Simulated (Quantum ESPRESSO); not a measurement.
# FeGe2: energy over the lowest, no spin polarisation against volume, fitted and tested on a withheld row

System: FeGe2, 2 Fe and 4 Ge in the cell, space group I4/mcm. From the study “FeGe2: orders under volume”.

Method: PBE; plane waves with GBRV 1.5 PBE potentials (Quantum ESPRESSO 7.5). Settings shared by all rows: cutoff 544.23 eV, 8×8×8 k-mesh, fermi-dirac occupations, smearing width 0.05 eV.

The table, with one value held back:

```
volume (factor)  energy over the lowest, no spin polarisation (meV an atom)
           0.92                                                       92.81
           0.96                                                           ?
              1                                                       58.79
           1.04                                                       73.36
           1.08                                                      103.15
```

**Question.** Choose a law, fit it, and give the withheld energy over the lowest, no spin polarisation (volume = 0.96 factor).

**Law.** Energy against volume follows the Birch–Murnaghan form, which is a polynomial in the Eulerian strain: second order (which fixes B′ at 4), a parabola in t = (V/1)^(−2/3) − 1. In symbols, E = c0 + c1 t + c2 t², with energy over the lowest, no spin polarisation in meV an atom.

**Fit.** Least squares on 4 rows gives c0 = 58.9242, c1 = -195.97 and c2 = 13793.

```
volume (factor)          t  computed      fit  computed − fit
           0.92   0.057162     92.81   92.790           0.020
              1          0     58.79   58.924          -0.134
           1.04  -0.025808     73.36   73.169           0.191
           1.08  -0.050013    103.15  103.226          -0.076
```

The slope vanishes at t = 0.007104, so the minimum lies at V = 1 × (1 + t)^(−3/2) = 0.9894. That is the minimum of this magnetic state alone.

Shape and fractional positions are held, so this modulus can lie above that of a cell free to relax.

**Prediction.** At volume = 0.96 factor, t = 0.027588, so the law predicts 64.016 meV an atom. The computed value is 63.58 meV an atom, 0.436 below the prediction. The row lies between fitted rows, so this is an interpolation.

Measured cost of this study's runs, whether or not they are used above (Quantum ESPRESSO's pw.x, SCF, FeGe2, 6 atoms, k-mesh 8×8×8, cutoff 544.2 eV), all on 4 MPI ranks of Intel Xeon at 2.70GHz, shared host:

| level | runs | wall time |
| --- | --- | --- |
| PBE, spin-polarised | 10 | 2.1 to 3.8 min each |
| PBE | 5 | 50 to 68 s each |

[Logs and program files are shortened in this print: banners, set-up blocks, solver, clock and traceback lines can be left out without a mark of their own.]

[Logs are printed without paths, hosts, clocks, repeated set-up lines and the standing remarks that a program may print on its own settings, such as how far it seeks lower states.]

[Hosts, paths, dates, database ids (printed as entryN), source tags and the programs' standing remarks are cut or masked in the printed files.]

[Where a cell is said to come from a database of computed structures, the database is the Materials Project.]
